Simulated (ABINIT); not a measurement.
**MoS2 (P6_3/mmc): a self-consistent loop beyond G0W0, cycle by cycle**

How far does self-consistency move the gap of MoS2 (P6_3/mmc)?

Program: ABINIT 10.8.3. Level of theory: LDA and many-body steps on it, plane waves. Results are calculated unless marked as measured.

The database entry behind the starting cell differs from later determinations by our own check (about 0.3 % long), so it need not match the best structure at ambient conditions.

### Step 1. Set-up

Symmetry: P6_3/mmc, No. 194, hexagonal system. Conventional cell: a = 3.169 Å, b = 3.169 Å, c = 12.324 Å, α = 90.00°, β = 90.00°, γ = 120.00°. Mo has 6 S at 2.41 Å nearest. Nearest to S lie 3 Mo at 2.41 Å. Farther neighbours and most contacts between anions are not listed.

The cell and positions come from the Crystallography Open Database and are kept as given unless a step says otherwise.

### Step 2. Empty states on the mesh, 3×3×1 mesh, 383 bands

This step: ABINIT 10.8.3; DFT, LDA, plane waves, norm-conserving pseudopotentials.

The sums over transitions need many empty states on a uniform mesh; this step solves for them.

run.abi

```
acell 3*1.0 Angstrom
rprim 
  3.169000000004 -0.000000000001 0.000000000000
  -1.584500000001 2.744434504597 0.000000000000
  0.000000000000 0.000000000000 12.324000000000
ntypat 2
znucl 42 16
natom 6
typat 1 1 2 2 2 2
xred 
  0.333333333333 0.666666666667 0.250000000000
  0.666666666667 0.333333333333 0.750000000000
  0.333333333333 0.666666666667 0.623000000000
  0.666666666667 0.333333333333 0.123000000000
  0.333333333333 0.666666666667 0.877000000000
  0.666666666667 0.333333333333 0.377000000000
pp_dirpath "pseudos"
pseudos "Mo.upf, S.upf"
ecut 36
ngkpt 3 3 1
nshiftk 1
shiftk 0 0 0
kptopt 1
chksymbreak 0
iscf -2
irdden 1
istwfk *1
nband 383
nbdbuf 34
tolwfr 1e-09
nstep 60
prtvol 0
indata_prefix "in"
outdata_prefix "out"
tmpdata_prefix "tmp"
```

The run is started by

```
> OMP_NUM_THREADS=1 mpirun -n 3 abinit run.abi > log
```

Numbers of over 12 decimals in the logs are rounded to 6 here.

What it wrote:

```text
.Version 10.8.3 of ABINIT. v10.8.2 released Aug 2026.

 Symmetries : space group P6_3/m m c (#194); Bravais hP (primitive hexag.)
[... echo of the input left out ...]
== DATASET  1 ==================================================================
-   mpi_nproc: 3, omp_nthreads: 1 (-1 if OMP is not activated)

--- !DatasetInfo
iteration_state: {dtset: 1, }
dimensions: {natom: 6, nkpt: 3, mband: 383, nsppol: 1, nspinor: 1, nspden: 1, mpw: 7476, }
cutoff_energies: {ecut:  36.0, pawecutdg:  -1.0, }
[...]
4.44037    4.44384    4.44384    4.44399    4.44399    4.46979    4.50635    4.55637
   4.55638    4.57196    4.57199    4.59204    4.59212    4.60732    4.60749    4.63374
   4.63589    4.63685    4.63855    4.64226    4.67015    4.67218    4.68608
 prteigrs : prtvol=0 or 1, do not print more k-points.

== END DATASET(S) ==============================================================
================================================================================

 -outvars: echo values of variables after computation  --------
            nband         383
             nkpt           3
          spgroup         194
 [... the other variables as echoed above ...]

 Calculation completed.
```

Elapsed: 3.4 min, on 3 MPI ranks of Arm Neoverse V1, shared host; peak memory 0.45 GiB; 10 min of CPU time.

Numbers from this step:

```yaml
gap: 1.022 eV
k_of_the_valence_top: 0, 0, 0
k_of_the_conduction_bottom: 0.3333, 0.3333, 0
least_direct_gap: 1.648 eV
k_points_computed: 3
lowest_point_of_the_top_converged_band_above_the_valence_top: 106.9413 eV
```

On this mesh the gap is 1.022 eV.

The density comes from a self-consistent run that is not shown.

### Step 3. Screening, 3×3×1 mesh, 349 bands, screening to 179.6 eV

The RPA dielectric matrix is built and inverted for each q.

This step: RPA screening on LDA, plane waves, norm-conserving pseudopotentials.

Edit run.abi of step 2 so:

```diff
@@ -24,10 +24,11 @@
 chksymbreak 0
-iscf -2
-irdden 1
 istwfk *1
-nband 383
-nbdbuf 34
-tolwfr 1e-09
-nstep 60
-prtvol 0
+occopt 1
+irdwfk 1
+optdriver 3
+nband 349
+ecuteps 6.6
+inclvkb 2
+awtr 1
+symchi 1
 indata_prefix "in"
```

The run is started by

```
> OMP_NUM_THREADS=1 mpirun -n 4 abinit run.abi > log
```

What it wrote:

```text
.Version 10.8.3 of ABINIT. v10.8.2 released Aug 2026.

 Symmetries : space group P6_3/m m c (#194); Bravais hP (primitive hexag.)
[... echo of the input left out ...]
== DATASET  1 ==================================================================
-   mpi_nproc: 4, omp_nthreads: 1 (-1 if OMP is not activated)

--- !DatasetInfo
iteration_state: {dtset: 1, }
dimensions: {natom: 6, nkpt: 3, mband: 349, nsppol: 1, nspinor: 1, nspden: 1, mpw: 7476, }
cutoff_energies: {ecut:  36.0, pawecutdg:  -1.0, }
electrons: {nelect:   5.20000000E+01, charge:   0.00000000E+00, occopt:   1.00000000E+00, tsmear:   1.00000000E-02, }

 SCREENING: Calculation of the susceptibility and dielectric matrices

 Based on a program developped by R.W. Godby, V. Olevano, G. Onida, and L. Reining.
 Incorporated in ABINIT by V. Olevano, G.-M. Rignanese, and M. Torrent.
.Using double precision arithmetic ; gwpc =  8

[... cell and pseudopotentials left out ...]
--------------------------------------------------------------------------------

 ==== K-mesh for the wavefunctions ====
 Number of points in the irreducible wedge :     3
[... list of points left out ...]
 Together with 24 symmetry operations and time-reversal symmetry
 yields     9 points in the full Brillouin Zone.

 ==== Q-mesh for the screening function ====
 Number of points in the irreducible wedge :     3
[... list of points left out ...]
 Together with 24 symmetry operations and time-reversal symmetry
 yields     9 points in the full Brillouin Zone.

 setmesh: FFT mesh size selected  =    20x   20x   90
          total number of points  =        36000

 vcoul_init : cutoff-mode = AUXILIARY_FUNCTION
 q-points for optical limit:   1
     1)      0.000010    0.000020    0.000030

- screening: taking advantage of time-reversal symmetry
- Maximum band index for partially occupied states nbvw = 26
- Remaining bands to be divided among processors   nbcw = 323
- Number of bands treated by each node ~80

 Number of electrons calculated from density =   52.0000; Expected =   52.0000
 average of density, n =  0.071892
 r_s =    1.4919
 omega_plasma =   25.8640 [eV]

 calculating chi0 at frequencies [eV] :
  1    0.000000E+00    0.000000E+00
  2    0.000000E+00    2.586399E+01

--------------------------------------------------------------------------------
  q-point number  1        q = ( 0.000000, 0.000000, 0.000000) [r.l.u.]
--------------------------------------------------------------------------------
[... chi0 elements left out ...]
 For q-point:  0.000010 0.000020 0.000030
  dielectric constant =  17.3789
  dielectric constant without local fields =  19.6911

  Average fulfillment of the sum rule on Im[epsilon] for q-point    1 :     87.36  [%]
[... wings left out ...]
  q-point number  2        q = ( 0.333333, 0.000000, 0.000000) [r.l.u.]
--------------------------------------------------------------------------------
[... chi0 elements left out ...]
  Average fulfillment of the sum rule on Im[epsilon] for q-point    2 :     86.12  [%]

 [... 1 further q-points ...]
```

Elapsed: 85 s, on 4 MPI ranks; peak memory 1.4 GiB.

Numbers from this step:

```yaml
eps_infinity_with_local_fields_on_this_mesh_along_the_program_s_q_direction: 17.38
the_same_without_local_fields: 19.69
plasma_frequency: 25.86 eV
plane_waves_in_the_screening_matrix: 585
```

Local fields lower ε∞ by 12 %. On a Γ-centred mesh this coarse the value itself is usually too large, while a short band sum pulls it down.

### Step 4. G0W0

The self-energy is evaluated for the states that the input lists, and the levels follow from it, in one-shot runs by the linearised quasiparticle equation.

This step: G0W0 on LDA, plane waves, norm-conserving pseudopotentials.

Edit run.abi of step 3 so:

```diff
@@ -27,8 +27,17 @@
 irdwfk 1
-optdriver 3
+optdriver 4
 nband 349
+gwcalctyp 0
+ecutsigx 36
+symsigma 1
+nkptgw 2
+kptgw 
+  0.0000000000 0.0000000000 0.0000000000
+  0.3333333333 0.3333333333 0.0000000000
+bdgw 
+  25 28
+  25 28
 ecuteps 6.6
-inclvkb 2
-awtr 1
-symchi 1
+irdscr 1
+ppmodel 1
 indata_prefix "in"
```

What it wrote:

```text
.Version 10.8.3 of ABINIT. v10.8.2 released Aug 2026.

 Symmetries : space group P6_3/m m c (#194); Bravais hP (primitive hexag.)
[... echo of the input left out ...]
== DATASET  1 ==================================================================
-   mpi_nproc: 4, omp_nthreads: 1 (-1 if OMP is not activated)

--- !DatasetInfo
iteration_state: {dtset: 1, }
dimensions: {natom: 6, nkpt: 3, mband: 349, nsppol: 1, nspinor: 1, nspden: 1, mpw: 7476, }
cutoff_energies: {ecut:  36.0, pawecutdg:  -1.0, }
electrons: {nelect:   5.20000000E+01, charge:   0.00000000E+00, occopt:   1.00000000E+00, tsmear:   1.00000000E-02, }

 SIGMA: Calculation of the GW corrections

 Based on a program developped by R.W. Godby, V. Olevano, G. Onida, and L. Reining.
 Incorporated in ABINIT by V. Olevano, G.-M. Rignanese, and M. Torrent.
.Using double precision arithmetic ; gwpc =  8

[... cell and pseudopotentials left out ...]
--------------------------------------------------------------------------------

 ==== K-mesh for the wavefunctions ====
 Number of points in the irreducible wedge :     3
[... list of points left out ...]
 Together with 24 symmetry operations and time-reversal symmetry
 yields     9 points in the full Brillouin Zone.

 ==== Q-mesh for screening function ====
 Number of points in the irreducible wedge :     3
[... list of points left out ...]
 Together with 24 symmetry operations and time-reversal symmetry
 yields     9 points in the full Brillouin Zone.

 vcoul_init : cutoff-mode = AUXILIARY_FUNCTION
 q-points for optical limit:   1
     1)      0.000010    0.000020    0.000030
 setmesh: FFT mesh size selected  =    32x   32x  128
          total number of points  =       131072

 Number of electrons calculated from density =   52.0000; Expected =   52.0000
 average of density, n =  0.071892
 r_s =    1.4919
 omega_plasma =   25.8640 [eV]

 === KS Band Gaps ===
  >>>> For spin  1
   Minimum direct gap =   1.6485 [eV], located at k-point      :   0.3333  0.3333  0.0000
   Fundamental gap    =   1.0221 [eV], Top of valence bands at :   0.0000  0.0000  0.0000
                                       Bottom of conduction at :   0.3333  0.3333  0.0000
 SIGMA fundamental parameters:
 PLASMON POLE MODEL  1
 number of plane-waves for SigmaX                 7437
 number of plane-waves for SigmaC and W            585
 number of plane-waves for wavefunctions          7437
 number of bands                                   349
 number of independent spin polarizations            1
 number of spinorial components                      1
 number of k-points in IBZ                           3
 number of q-points in IBZ                           3
 number of symmetry operations                      24
 number of k-points in BZ                            9
 number of q-points in BZ                            9
 number of frequencies for dSigma/dE                 9
 frequency step for dSigma/dE [eV]                0.25
 number of omega for Sigma on real axis              0
 max omega for Sigma on real axis  [eV]           0.00
 zcut for avoiding poles [eV]                     0.10

 EPSILON^-1 parameters (SCR file):
 dimension of the eps^-1 matrix on file            585
 dimension of the eps^-1 matrix used               585
 number of plane-waves for wavefunctions          7437
 number of bands                                   349
 number of q-points in IBZ                           3
 number of frequencies                               2
 number of real frequencies                          1
 number of imag frequencies                          1

 matrix elements of self-energy operator (all in [eV])

 Perturbative Calculation

--- !SelfEnergy_ee
iteration_state: {dtset: 1, }
kpoint     : [   0.000,    0.000,    0.000, ]
spin       : 1
KS_gap     :    2.083
QP_gap     :    2.505
Delta_QP_KS:    0.422
data: !SigmaeeData |
     Band     E0 <VxcDFT>   SigX SigC(E0)      Z dSigC/dE  Sig(E)    E-E0       E
       25   7.109 -13.600 -16.564   2.102   0.772  -0.295 -14.266  -0.665   6.443
       26   8.269 -16.297 -17.344   0.799   0.768  -0.303 -16.487  -0.190   8.078
       27  10.352 -15.579 -10.913  -4.366   0.772  -0.296 -15.347   0.232  10.584
       28  10.352 -15.579 -10.913  -4.366   0.772  -0.296 -15.347   0.232  10.584

--- !SelfEnergy_ee
iteration_state: {dtset: 1, }
kpoint     : [   0.333,    0.333,    0.000, ]
spin       : 1
KS_gap     :    1.648
QP_gap     :    2.241
Delta_QP_KS:    0.593
data: !SigmaeeData |
     Band     E0 <VxcDFT>   SigX SigC(E0)      Z dSigC/dE  Sig(E)    E-E0       E
       25   7.468 -16.196 -17.423   1.090   0.771  -0.298 -16.301  -0.105   7.363
       26   7.642 -16.545 -17.750   1.067   0.769  -0.300 -16.651  -0.106   7.536
       27   9.291 -17.585 -12.654  -4.296   0.766  -0.305 -17.098   0.487   9.777
       28   9.291 -17.585 -12.654  -4.296   0.766  -0.305 -17.098   0.487   9.777

== END DATASET(S) ==============================================================
================================================================================

 -outvars: echo values of variables after computation  --------
           etotal      0.0000000000E+00
            nband         349
             nkpt           3
          spgroup         194
 [... the other variables as echoed above ...]

 Calculation completed.
```

Wall time 45 s (4 MPI ranks); peak memory 1.4 GiB.

Numbers from this step:

| Item | Value |
| --- | --- |
| G0W0 gap on the points computed | 1.699 eV |
| starting gap on the mesh | 1.022 eV |
| k of the valence top | 0, 0, 0 |
| k of the conduction bottom | 0.3333, 0.3333, 0 |
| Z at the valence top | 0.768 |
| Z at the conduction bottom | 0.766 |
| least direct G0W0 gap on the computed points | 2.241 eV |

The gap on the mesh goes from 1.02 eV to 1.70 eV, a correction of +0.68 eV.

### Step 5. evGW0, cycle 1

This step: evGW0 on LDA, plane waves, norm-conserving pseudopotentials.

Edit run.abi of step 4 so:

```diff
@@ -29,12 +29,14 @@
 nband 349
-gwcalctyp 0
+gwcalctyp 10
 ecutsigx 36
 symsigma 1
-nkptgw 2
+nkptgw 3
 kptgw 
   0.0000000000 0.0000000000 0.0000000000
+  0.3333333333 0.0000000000 0.0000000000
   0.3333333333 0.3333333333 0.0000000000
 bdgw 
-  25 28
-  25 28
+  13 32
+  13 32
+  13 32
 ecuteps 6.6
```

What it wrote:

```text
.Version 10.8.3 of ABINIT. v10.8.2 released Aug 2026.

 Symmetries : space group P6_3/m m c (#194); Bravais hP (primitive hexag.)
[... echo of the input left out ...]
== DATASET  1 ==================================================================
-   mpi_nproc: 4, omp_nthreads: 1 (-1 if OMP is not activated)

--- !DatasetInfo
iteration_state: {dtset: 1, }
dimensions: {natom: 6, nkpt: 3, mband: 349, nsppol: 1, nspinor: 1, nspden: 1, mpw: 7476, }
cutoff_energies: {ecut:  36.0, pawecutdg:  -1.0, }
electrons: {nelect:   5.20000000E+01, charge:   0.00000000E+00, occopt:   1.00000000E+00, tsmear:   1.00000000E-02, }

 SIGMA: Calculation of the GW corrections

 Based on a program developped by R.W. Godby, V. Olevano, G. Onida, and L. Reining.
 Incorporated in ABINIT by V. Olevano, G.-M. Rignanese, and M. Torrent.
.Using double precision arithmetic ; gwpc =  8

[... cell and pseudopotentials left out ...]
--------------------------------------------------------------------------------

 ==== K-mesh for the wavefunctions ====
 Number of points in the irreducible wedge :     3
[... list of points left out ...]
 Together with 24 symmetry operations and time-reversal symmetry
 yields     9 points in the full Brillouin Zone.

 ==== Q-mesh for screening function ====
 Number of points in the irreducible wedge :     3
[... list of points left out ...]
 Together with 24 symmetry operations and time-reversal symmetry
 yields     9 points in the full Brillouin Zone.

 vcoul_init : cutoff-mode = AUXILIARY_FUNCTION
 q-points for optical limit:   1
     1)      0.000010    0.000020    0.000030
 setmesh: FFT mesh size selected  =    32x   32x  128
          total number of points  =       131072

 Number of electrons calculated from density =   52.0000; Expected =   52.0000
[...]
--- !SelfEnergy_ee
iteration_state: {dtset: 1, }
kpoint     : [   0.333,    0.000,    0.000, ]
spin       : 1
KS_gap     :    2.900
QP_gap     :    3.433
Delta_QP_KS:    0.534
data: !SigmaeeData |
     Band     E_DFT   <VxcDFT>   E(N-1)  <Hhartree>   SigX  SigC[E(N-1)]    Z     dSigC/dE  Sig[E(N)]  DeltaE  E(N)_pert E(N)_diago
[...]
--- !SelfEnergy_ee
iteration_state: {dtset: 1, }
kpoint     : [   0.333,    0.333,    0.000, ]
spin       : 1
KS_gap     :    1.648
QP_gap     :    2.241
Delta_QP_KS:    0.593
data: !SigmaeeData |
     Band     E_DFT   <VxcDFT>   E(N-1)  <Hhartree>   SigX  SigC[E(N-1)]    Z     dSigC/dE  Sig[E(N)]  DeltaE  E(N)_pert E(N)_diago
[...]
31    11.071   -17.252    11.071    28.322   -12.041    -4.720     0.759    -0.318   -16.880     0.372    11.442    11.561
       32    11.097   -16.194    11.097    27.291   -10.846    -4.811     0.771    -0.298   -15.780     0.414    11.511    11.635

 New Fermi energy :        3.297557E-01 Ha ,    8.973111E+00 eV

 === QP Band Gaps ===
  >>>> For spin  1
   Minimum direct gap =   2.4216 [eV], located at k-point      :   0.3333  0.3333  0.0000
   Fundamental gap    =   1.9050 [eV], Top of valence bands at :   0.0000  0.0000  0.0000
                                       Bottom of conduction at :   0.3333  0.3333  0.0000

 writing QP data on file : out_QPS

 Convergence of QP corrections
 >>>>> For spin  1 <<<<<
.  kptgw no:  1; Maximum DeltaE = (   0.000   0.000) for band index:  3
.  kptgw no:  2; Maximum DeltaE = (   0.220  -0.000) for band index:  9
.  kptgw no:  3; Maximum DeltaE = (   0.351   0.000) for band index: 10

== END DATASET(S) ==============================================================
================================================================================

 -outvars: echo values of variables after computation  --------
           etotal      0.0000000000E+00
            nband         349
             nkpt           3
          spgroup         194
 [... the other variables as echoed above ...]

 Calculation completed.
```

Run time: 6.1 min. Hardware: 4 MPI ranks; peak memory 1.6 GiB; 24 min of CPU time.

This step gave:

* quasiparticle gap on the points computed: 1.905 eV
* gap of the density functional on the mesh: 1.022 eV
* k of the valence top: 0, 0, 0
* k of the conduction bottom: 0.3333, 0.3333, 0
* Z at the valence top: 0.768
* Z at the conduction bottom: 0.766
* least direct quasiparticle gap on the computed points: 2.422 eV

Against G0W0 in ABINIT (3×3×1 mesh, 349 bands, screening to 179.6 eV, Godby-Needs plasmon pole), the gap moves by +0.206 eV. This first cycle still uses the starting levels; it takes the full correction, at all points of the mesh, and its linearised value is 1.699 eV.

### Step 6. evGW0, cycle 2

The corrected levels of the last cycle go back in.

Edit run.abi of step 5 so:

```diff
@@ -44,2 +44,3 @@
 ppmodel 1
+irdqps 1
 indata_prefix "in"
```

What it wrote:

```text
.Version 10.8.3 of ABINIT. v10.8.2 released Aug 2026.

 Symmetries : space group P6_3/m m c (#194); Bravais hP (primitive hexag.)
[... echo of the input left out ...]
== DATASET  1 ==================================================================
-   mpi_nproc: 4, omp_nthreads: 1 (-1 if OMP is not activated)

--- !DatasetInfo
iteration_state: {dtset: 1, }
dimensions: {natom: 6, nkpt: 3, mband: 349, nsppol: 1, nspinor: 1, nspden: 1, mpw: 7476, }
cutoff_energies: {ecut:  36.0, pawecutdg:  -1.0, }
[...]
Convergence of QP corrections
 >>>>> For spin  1 <<<<<
.  kptgw no:  1; Maximum DeltaE = ( -13.624   0.001) for band index:  1
.  kptgw no:  2; Maximum DeltaE = (   0.063  -0.001) for band index: 16
.  kptgw no:  3; Maximum DeltaE = (   0.064   0.001) for band index: 20

== END DATASET(S) ==============================================================
================================================================================

 -outvars: echo values of variables after computation  --------
           etotal      0.0000000000E+00
            nband         349
             nkpt           3
          spgroup         194
 [... the other variables as echoed above ...]

 Calculation completed.
```

Elapsed: 6.1 min, on 4 MPI ranks; peak memory 1.6 GiB; 25 min of CPU time.

Numbers from this step:

```
quasiparticle gap on the points computed              : 1.757 eV
gap of the density functional on the mesh             : 1.022 eV
k of the valence top                                  : 0, 0, 0
k of the conduction bottom                            : 0.3333, 0.3333, 0
least direct quasiparticle gap on the computed points : 2.295 eV
```

Against the cycle before, the gap moves by −0.148 eV.

[end of part 1 of 3]

[Paths, hosts, dates, memory and timing lines, banners, echoed tables and standing remarks are left out of the program output.]

[Logs are printed without paths, hosts, clocks, repeated set-up lines and the standing remarks that a program may print on its own settings, such as how far it seeks lower states.]

[Runs of the session that timed out or met a known fault of the program may be left out.]

[Hosts, paths, dates, database ids (printed as entryN), source tags and the programs' standing remarks are cut or masked in the printed files.]

[G0W0 gaps are taken among the corrected bands and points alone; a level outside them can change the order at an edge.]

[Where the unnamed code stands beside ABINIT at settings called matched, ABINIT's density can come from a denser mesh and the files from another edition; pairs whose starting gaps differed by over 0.03 eV were left out, so agreement reads better than it is.]
